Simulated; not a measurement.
# Charge state −1 of Al_Si in Si3N4 (P6_3/m), part 2 of 2

Wanted: the geometry of Al_Si at charge −1 in Si3N4 (P6_3/m), and the states that it brings. We take a cell of 126 host atoms with 1 Si taken out and 1 Al put in.

Plane-wave PAW DFT, PBEsol; relaxation and single points of a defect supercell at fixed charge in a uniform background.

So far: Set-up; Relaxation, PBEsol.

### Step 2. Relaxation, PBEsol (continued)

Level of this step: plane-wave PAW DFT, PBEsol; relaxation of all atoms of a defect supercell at fixed charge in a uniform background; PAW set soft_1.

The steps of the relaxation:

| step | energy less that of the first step (eV) | largest force component (eV/Å) |
| --- | --- | --- |
| 1 | 0.0000 | 4.9908 |
| 2 | -3.7137 | 2.8731 |
| 3 | -5.8773 | 0.2094 |
| 4 | -5.8862 | 0.0502 |
| 5 | -5.8867 | 0.0129 |

The atoms that moved most (Å, from the sites as typed, ahead of the random displacement, the mean shift of all atoms taken out):

| atom | dx | dy | dz | length |
| --- | --- | --- | --- | --- |
| N113 | 0.012 | 0.056 | 0.083 | 0.101 |
| N71 | 0.012 | 0.056 | -0.083 | 0.101 |
| N62 | 0.077 | -0.060 | 0.000 | 0.098 |
| N67 | -0.057 | -0.046 | 0.000 | 0.073 |
| N76 | 0.008 | -0.055 | 0.000 | 0.055 |
| N119 | 0.007 | 0.053 | 0.011 | 0.055 |
| N35 | 0.007 | 0.053 | -0.011 | 0.055 |
| N116 | 0.024 | 0.011 | 0.008 | 0.028 |

The largest force component ends at 0.0129 eV/Å, within the tolerance of 0.02 eV/Å. The energy fell by 5.89 eV, counted from the randomly displaced start.

Neighbours of Al44 at the end:

| atom | distance (Å) |
| --- | --- |
| N62 | 1.829 |
| N71 | 1.830 |
| N113 | 1.830 |
| N67 | 1.838 |
| Si2 | 2.910 |
| Si86 | 2.910 |
| Si56 | 2.999 |
| Si52 | 3.026 |
| Si47 | 3.059 |
| Si89 | 3.059 |
| N83 | 3.070 |
| Si49 | 3.085 |
| Si91 | 3.085 |

### Step 3. Single point on the relaxed structure

The relaxed structure is kept and the sampling changed to a 2×2×2 shifted mesh. This run also reports how far each state near the gap is spread.

The sampling is now a 2×2×2 shifted mesh.

File qm1.point/input.yaml:

```yaml
crystal:
  checkpoint: "../qm1.relax.run"
  host: checkpoint
total_charge: -1
basis:
  ecutwfc: 420
  xc_grid: 2
hamiltonian:
  xc: pbesol
  pseudopotentials: { kind: paw, paw: { folder: soft_1 }, xc_functional: pbe }
kpoints:
  mp_grid: { grid: [2, 2, 2], shift: [0.5, 0.5, 0.5] }
scf:
  occupations: { method: fermi_dirac, width: 0.01 }
  max_iter: 60
output:
  forces: true
  eigenvalues: true
  charged_corrections:
    epsilon: [4.29, 4.29, 4.37]
    static_epsilon: [8.29, 8.29, 8.25]
    defect_position: [0.352834, 0.473222, 0.583333]
  eigenstates: { localisation: true }
  populations: true
  band_densities: [{ bands: [v1, v1] }, { bands: [c1, c1] }]
  write_density: true
  write_potential: true
  volumetric_format: npy
checkpoint:
  read: "../qm1.relax.run"
  write: "../qm1.point.run"
  compress: false
  write_wavefunctions: false
  write_every: 100000
```

The run is started by

```console
> dft run input.yaml --threads 8 --pin off --max-ram 22609MiB --backend cpu --events-out ev --progress --plain --runs-dir out
```

Numbers of over 12 decimals in the logs are rounded to 6 here.

The program printed:

```text
[...]
crystal.checkpoint: the structure is that of <dir>, a `relax` run, at its step 5: its result, under pbesol at a charge of -1 e; 126 atoms read, 0 with a starting moment; crystal.structure_sha256 for this input is
[...]
Crystal: 126 atoms, lattice volume = 1318.628 Å³
Basis set: ecut = 420 eV, 25805 PW (Γ), exchange–correlation on 180×180×120 points (8 copies of the dense FFT grid, shifted against one another)
Bands: 414, of which v1, the nominal top of the filled ones, is band 288 counted from 1 (287 counted from 0)
Symmetry: 1 space group operations
[...]
k-points: 4 of 8 (time reversal used)
[...]
iter 1 solved again at ethr=3.51e-8 eV; its pass at ethr=3.10e-3 eV (dr2=2.02e-4 eV) is discarded
[...]
SCF iter   4: F=-60857.872868 eV  HF=-60857.872868 eV  |F-HF|=2.08e-8  |Δ(HF+E_count)|=   5.13e-8  Δρ=1.02e-6  dr2=2.25e-8  ethr=1.74e-11  ⟨swp⟩=14.5  Hψ=11066  notcnv=0
SCF 1 converged in 4 iterations: F = -60857.872868 eV  dr2 = 2.25e-8
[...]
SCF converged after 4 iterations
Free energy (F): -60857.872868 eV
[...]
Internal energy: -60857.872868 eV  (E = F + TS)
E sigma→0 (E₀):  -60857.872868 eV
Fermi energy:    10.332878 eV
[...]
--- Forces (eV/Å), atoms counted from 1 ---
  atom   1  Si    -0.00405037    -0.00241018     0.00119611
  atom   2  Si     0.00137747     0.00083487     0.00140481
  [... 41 atoms left out ...]
  atom  44  Al    -0.00000634     0.00054291     0.00199997
  [... 7 atoms left out ...]
  atom  52  Si    -0.00486299    -0.00650394     0.00084663
  [... 3 atoms left out ...]
  atom  56  Si    -0.00446059    -0.00175951    -0.00110252
  [... 5 atoms left out ...]
  atom  62  N      0.00019059     0.00366062    -0.00161711
  [... 4 atoms left out ...]
  atom  67  N     -0.00128311     0.00200806    -0.00084938
  [... 3 atoms left out ...]
  atom  71  N      0.00096331    -0.00394152     0.00140821
  [... 14 atoms left out ...]
  atom  86  Si     0.00106145     0.00195236    -0.00164259
  [... 4 atoms left out ...]
  atom  91  Si    -0.00103742    -0.00705220    -0.00260375
  [... 21 atoms left out ...]
  atom 113  N      0.00082600    -0.00348584    -0.00304487
  [... 13 atoms left out ...]
  max |Σ_I F_I| component: 4.88e-6 eV/Å
[...]
F Makov-Payne    = n/a  (the rows are of the electrons' constant alone; dft place-levels tells what screens the charge)
[...]
--- Band table (eV) ---
[...]
[... further k-points left out ...]
--- Löwdin populations: 126 sites ---
  site symbol       q [e]
     0     Si      2.6491
     1     Si      2.6502
  [... 41 atoms left out ...]
    43     Al      1.8932
  [... 7 atoms left out ...]
    51     Si      2.6489
  [... 3 atoms left out ...]
    55     Si      2.6488
  [... 5 atoms left out ...]
    61      N      5.9793
  [... 4 atoms left out ...]
    66      N      5.9617
  [... 3 atoms left out ...]
    70      N      5.9732
  [... 14 atoms left out ...]
    85     Si      2.6502
  [... 4 atoms left out ...]
    90     Si      2.6479
  [... 21 atoms left out ...]
   112      N      5.9731
  [... 13 atoms left out ...]
  spilling = 0.014078 (of n_electrons = 576.000000)
--- Band densities, each state counted as filled ---
  window                                       electrons  max residual (eV)  cut levels
  bands: [v1, v1]                               2.000000             1.9e-9           0
  bands: [c1, c1]                               2.000000             1.2e-4           0
```

Run time: 2 min. Hardware: 8 threads of Arm Neoverse V2, shared host; peak memory 9.1 GiB; 15 min of CPU time.

In the SCF lines HF is the Harris–Foulkes energy and dr2 the Hartree energy of the density residual, in eV; the loop may stop once dr2 is under the threshold and the program's other checks hold. Hψ counts applications of the Hamiltonian.

Under PBEsol at a 2×2×2 shifted mesh the largest force component on this structure is 0.01 eV/Å.

States next to the filling edge at the first k-point, on the run's own zero (eigenstates.tsv). The participation number counts the atoms that a state is spread over, of 126; bands count from 0.

| spin | band | energy (eV) | occupation | participation | largest share on | share |
| --- | --- | --- | --- | --- | --- | --- |
| both | 282 | 7.601 | 2.00 | 34.1 | N66 | 0.08 |
| both | 283 | 7.665 | 2.00 | 59.9 | N71 | 0.04 |
| both | 284 | 7.721 | 2.00 | 35.5 | N64 | 0.09 |
| both | 285 | 7.796 | 2.00 | 42.9 | N66 | 0.07 |
| both | 286 | 7.895 | 2.00 | 40.4 | N67 | 0.08 |
| both | 287 | 8.007 | 2.00 | 8.3 | N62 | 0.28 |
| both | 288 | 12.618 | 0.00 | 93.5 | Si3 | 0.02 |
| both | 289 | 12.690 | 0.00 | 106.9 | Si53 | 0.02 |
| both | 290 | 12.693 | 0.00 | 93.6 | Si100 | 0.03 |
| both | 291 | 12.899 | 0.00 | 80.6 | Si51 | 0.03 |
| both | 292 | 12.945 | 0.00 | 97.1 | Si8 | 0.02 |

Under PBEsol at the first k-point of a 2×2×2 shifted mesh, the highest filled state is spread over 8 of 126 atoms, and the lowest empty one, 4.61 eV above it, is spread over 94 of 126 atoms.

Löwdin populations of the atoms near the centre, and their excess over far atoms of the same element, which can also hold differences between inequivalent host sites (the log counts sites from 0):

| atom | distance from the centre (Å) | electrons | excess |
| --- | --- | --- | --- |
| Al44 | 0.02 | 1.893 | - |
| N67 | 1.82 | 5.962 | 0.053 |
| N62 | 1.83 | 5.979 | 0.071 |
| N113 | 1.84 | 5.973 | 0.065 |
| N71 | 1.84 | 5.973 | 0.065 |
| Si86 | 2.91 | 2.650 | 0.001 |
| Si2 | 2.91 | 2.650 | 0.001 |
| Si56 | 3.01 | 2.649 | 0.000 |

Smooth density of the highest filled band in the ab plane at fractional z = 0.583, through the centre, with atoms of Si and Al and N within 0.45 Å of it.

Ten steps, logarithmic in the rise over the least value, from '0' (0.00 Å⁻³) to '9' (0.11 Å⁻³), each cell a mean:
```
0000000000000000000000011100000000000
0000000000000000000000000000000000000
0000000000000000000000000000000000100
0000000011000000000001110000000012210
0000000122110000001113320000000023200
0000000113210000013535310000001342000
0000000011000000124521000000001210000
2100000000000000012100000000000000001
1000000000000000000000000000000000001
0000000000000000000000000000000000000
0000000122210000000000000000000000000
0000001355310000000013210000000000000
0000001565200000000245331000000101210
0000035641000011001235531000001323310
0000234420013431000023210000012311000
0000111000269852110000000000001000000
0000000002589731110000000000000000000
0000000012354210000000000000000000000
0000001111100000000000100000000000000
0000001000000000000123210000000012200
0000000102100000000243100000000134331
0000013333100000001331000000001124531
0000124221000000001210000000000012210
0000011000000000000000002210000000000
```
Columns run along a (13.2 Å), rows up along b (13.2 Å). Atoms in or near the plane, at fractional coordinates: Si at (0.02, 0.81), Al at (0.35, 0.47), Si at (0.69, 0.14), Si at (0.19, 0.21), Si at (0.53, 0.88), Si at (0.86, 0.55), Si at (0.12, 0.65), Si at (0.45, 0.31), Si at (0.79, 0.98), N at (0.00, 0.67), N at (0.33, 0.33), N at (0.67, 0.00), N at (0.21, 0.46), N at (0.55, 0.12) and more.

Smooth density of the lowest empty band in the ab plane at fractional z = 0.583, through the centre, with atoms of Si and Al and N within 0.45 Å of it.

Values in units of 1e-3 Å⁻³, 13 rows by 16 columns, each cell a mean:
```
0.3 0.3 2.2 5.5 2.5 1.2 1.5 0.8 0.7 0.6 0.8 1.2 1.0 1.8 0.5 0.1
2.1 0.5 1.9 1.9 0.8 1.6 1.0 0.5 0.5 0.3 0.4 1.2 1.8 0.7 1.1 0.5
1.5 0.5 0.3 1.5 2.1 0.1 0.5 1.2 0.5 0.5 0.8 4.4 6.3 1.8 4.1 1.9
0.9 0.4 0.5 0.7 0.4 0.2 0.3 0.2 0.7 0.3 1.2 2.7 1.6 0.5 0.4 1.0
1.1 0.4 1.7 1.7 0.3 0.1 0.1 0.1 0.5 0.6 0.8 2.2 1.9 0.4 0.1 1.2
1.0 0.7 0.3 0.3 0.1 0.2 0.1 0.2 0.5 0.9 4.3 6.1 1.7 0.7 1.1 0.5
1.0 1.2 0.4 0.9 0.4 0.2 0.1 0.1 0.5 3.9 1.1 0.8 1.4 2.1 1.3 0.3
0.9 0.8 0.6 0.6 0.1 0.1 0.3 0.7 0.8 2.6 0.3 0.2 0.5 1.8 2.4 0.6
0.5 1.0 0.3 0.2 0.3 1.4 0.5 2.5 3.8 0.6 0.0 0.1 0.2 1.4 2.9 1.1
3.7 2.4 0.4 0.8 0.5 1.1 0.5 0.9 1.1 0.2 0.3 0.7 0.5 3.4 2.6 1.1
1.9 0.7 1.6 1.7 0.4 1.0 3.6 3.8 1.4 1.2 2.2 1.7 0.7 1.1 0.7 0.9
0.1 0.6 1.3 1.7 0.4 2.3 7.5 3.9 5.5 1.3 2.3 0.6 0.4 0.4 3.0 2.0
0.1 0.3 1.9 2.4 1.3 0.8 2.0 0.6 0.5 0.6 1.3 1.7 1.1 1.7 0.7 0.2
```
Columns run along a (13.2 Å), rows up along b (13.2 Å). Atoms in or near the plane, at fractional coordinates: Si at (0.02, 0.81), Al at (0.35, 0.47), Si at (0.69, 0.14), Si at (0.19, 0.21), Si at (0.53, 0.88), Si at (0.86, 0.55), Si at (0.12, 0.65), Si at (0.45, 0.31), Si at (0.79, 0.98), N at (0.00, 0.67), N at (0.33, 0.33), N at (0.67, 0.00), N at (0.21, 0.46), N at (0.55, 0.12) and more.

Electrostatic potential energy in the ab plane at fractional z = 0.583, through the centre, with atoms of Si and Al and N within 0.45 Å of it. With pseudopotentials it is smooth inside the atoms' cores, unlike the true potential.

Ten even steps from '0' (-38 eV) to '9' (13 eV), each cell a mean:
```
9999999999999999999887621362462589999
9999999999999999986433677863236899999
8767899999998999852542689987789999999
3224899997678999732336899999999975686
5526899730179999865544799999988400352
3368998401599999996101699999987213652
4578765668999999995226999999999889876
0154332689999999998889999999999999861
2543633799999999999999999999999887730
8742358999999999999999999999997432577
9877889999998777899999998899873452589
9999999866876776799997678999852335899
9999985103769986899840059999875544699
9999972037767768998510489999997200599
9999998899876678866667999999996225899
9999999999841045332489999999999888999
9999999887510352553689999999999999999
9999986334667752347899999999999999999
8999843633799887889999999866789999999
9998623347999999999876785322689998668
9998755545899999987300543633799951038
9999984003899999985114632347899720279
9999972137999999998789875458865567999
9999997889999999999999850026332379999
```
Columns run along a (13.2 Å; values clipped at the 3rd and 97th percentile), rows up along b (13.2 Å). Atoms in or near the plane, at fractional coordinates: Si at (0.02, 0.81), Al at (0.35, 0.47), Si at (0.69, 0.14), Si at (0.19, 0.21), Si at (0.53, 0.88), Si at (0.86, 0.55), Si at (0.12, 0.65), Si at (0.45, 0.31), Si at (0.79, 0.98), N at (0.00, 0.67), N at (0.33, 0.33), N at (0.67, 0.00), N at (0.21, 0.46), N at (0.55, 0.12) and more.

From the caveats of place-levels on the PBEsol run of this state at a 2×2×2 shifted mesh, each cut to its opening words:

- charge −1: it parts from the run at its places by a charge that spreads by about 3.2 Å along one vector (1.5 Å or more is wide), by its potential at epsilon [4.29, 4.29, [...]

### Step 4. What came out

```
charge                                                                 : −1
total moment                                                           : none, the run has no spin polarisation
energy gained in the first finished relaxation of this state as set up : 5.89 eV, from the randomly displaced start
largest displacement from the ideal sites                              : 0.10 Å
neighbours of Al44                                                     : N 1.83, N 1.83, N 1.83, N 1.84, Si 2.91, Si 2.91 Å
move of Al44 off its site                                              : 0.02 Å
highest filled state at the first k-point                              : spread over 8 of 126 atoms
lowest empty state at the first k-point                                : 4.61 eV above it, spread over 94 of 126 atoms
```

In words: At charge −1 the cell relaxes by 5.89 eV from its start (a figure that depends in part on that start) in its first finished relaxation; after the last one (PBEsol) atoms stand up to 0.10 Å from the ideal sites; at the first k-point the highest filled state is spread over 8 of 126 atoms and the lowest empty one lies 4.61 eV above it. place-levels (PBEsol) holds charge −1 at 0 μB, and puts (0/−1) at 0.10 eV above the valence top, with a gap of 4.19 eV. The energy fell by 5.887 eV from the randomly displaced start; against the sites as typed, N113 ends farthest off, by 0.10 Å, once the mean shift is taken out. Against a neutral run at the same places, place-levels reads the difference in charge as wide (3.17 Å where it is widest against the cell, wide from 1.51 Å); the carrier so read can be that of either run. Keep in mind: the images are only 8.7 Å apart; PBEsol makes the gap too small and tends to spread out bound carriers.

[Logs are printed without paths, hosts, clocks, repeated set-up lines and the standing remarks that a program may print on its own settings, such as how far it seeks lower states.]

[Hosts, paths, dates, database ids (printed as entryN), source tags and the programs' standing remarks are cut or masked in the printed files.]

[A defect's name tells the site on which it was built; relaxed atoms can leave that site.]

[For some hosts the program warned that the k-mesh of the response run may be too coarse for force constants and the static dielectric constant; such warnings are not shown here.]
